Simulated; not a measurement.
# NaCl (Fm-3m): vibrational entropy S against temperature, fitted and tested on a withheld row

The database entry behind the starting cell differs from later determinations by our own check (an axis about 0.4 % short against later determinations), so it need not match the best structure at ambient conditions.

System: NaCl (Fm-3m), 1 Na and 1 Cl in the cell. Cell as run: a = 3.961, b = 3.961, c = 3.961 Å, angles 60.0, 60.0, 60.0°, 2 atoms. From the study “Lattice dynamics of NaCl (Fm-3m)”.

Method: DFT PBEsol, scalar-relativistic, plane waves, PAW. Settings shared by all rows: cutoff 420 eV, 8×8×8 k-mesh, 4×4×4 q-mesh, fixed occupations. Without the field, the optical modes at Γ form one degenerate level at 166 cm⁻¹. With the macroscopic field of the longitudinal modes the top of the zone-centre spectrum lies at 255 cm⁻¹, against 166 cm⁻¹ without it. These are harmonic frequencies at zero temperature: anharmonic shifts, linewidths and thermal expansion are left out.

Harmonic thermodynamic functions per atom, from the density of states. Interpolated from a 4×4×4 q mesh.

Computed values, one withheld:

| temperature (K) | vibrational entropy S (J/mol-atom/K) |
| --- | --- |
| 0 | 0.00 |
| 50 | 3.46 |
| 100 | 12.53 |
| 200 | 26.82 |
| 300 | 36.30 |
| 400 | 43.25 |
| 500 | 48.71 |
| 600 | 53.20 |
| 700 | ? |
| 800 | 60.32 |
| 900 | 63.24 |
| 1000 | 65.86 |

Choose a law, fit it, and give the withheld vibrational entropy S (temperature = 700 K).

**Law.** At high temperature the harmonic entropy is S = 3R [ln(T/θ₀) + 1] + b/T², with kθ₀ the geometric mean of ħω, so S − 3R ln T is a straight line in 1/T² (3R = 24.943 J/(mol K), T in K). Only rows from 300 K up are used. In symbols, S − 3R ln T = c0 + c1 (10⁴/T²), with vibrational entropy S in J/mol-atom/K.

**Fit.** Least squares on 7 rows: the means are 0.0399084 for 10⁴/T² and -106.304 for S − 3R ln T; the sums about the means are Sxx = 0.00797109 and Sxy = 0.037264. So c1 = Sxy/Sxx = 4.6749 and c0 = -106.304 − c1 × 0.0399084 = -106.491.

| temperature (K) | 10⁴/T² | S − 3R ln T | computed | fit | computed − fit |
| --- | --- | --- | --- | --- | --- |
| 300 | 0.11111 | -105.9717 | 36.30 | 36.300 | 0.000 |
| 400 | 0.0625 | -106.1975 | 43.25 | 43.249 | 0.001 |
| 500 | 0.04 | -106.3035 | 48.71 | 48.709 | 0.001 |
| 600 | 0.027778 | -106.3612 | 53.20 | 53.200 | 0.000 |
| 800 | 0.015625 | -106.4169 | 60.32 | 60.319 | 0.001 |
| 900 | 0.012346 | -106.4349 | 63.24 | 63.242 | -0.002 |
| 1000 | 0.01 | -106.4429 | 65.86 | 65.859 | 0.001 |

The intercept is 3R (1 − ln θ₀), so θ₀ = exp(1 − c0/3R) = 194 K, or 135 cm⁻¹.

**Prediction.** At temperature = 700 K, 10⁴/T² = 0.020408, the fit gives S − 3R ln T = -106.3956, so the law predicts 57.011 J/mol-atom/K. The computed value is 57.01 J/mol-atom/K, within one unit of its last digit of the prediction. The row lies between fitted rows, so this is an interpolation.

Run time: 60 s on 4 threads of Arm Neoverse V1, shared host (DFPT phonons, PBEsol, NaCl, 2 atoms, k-mesh 8×8×8, cutoff 420 eV, q-mesh 4×4×4).

[Hosts, paths, dates, database ids (printed as entryN), source tags and the programs' standing remarks are cut or masked in the printed files.]
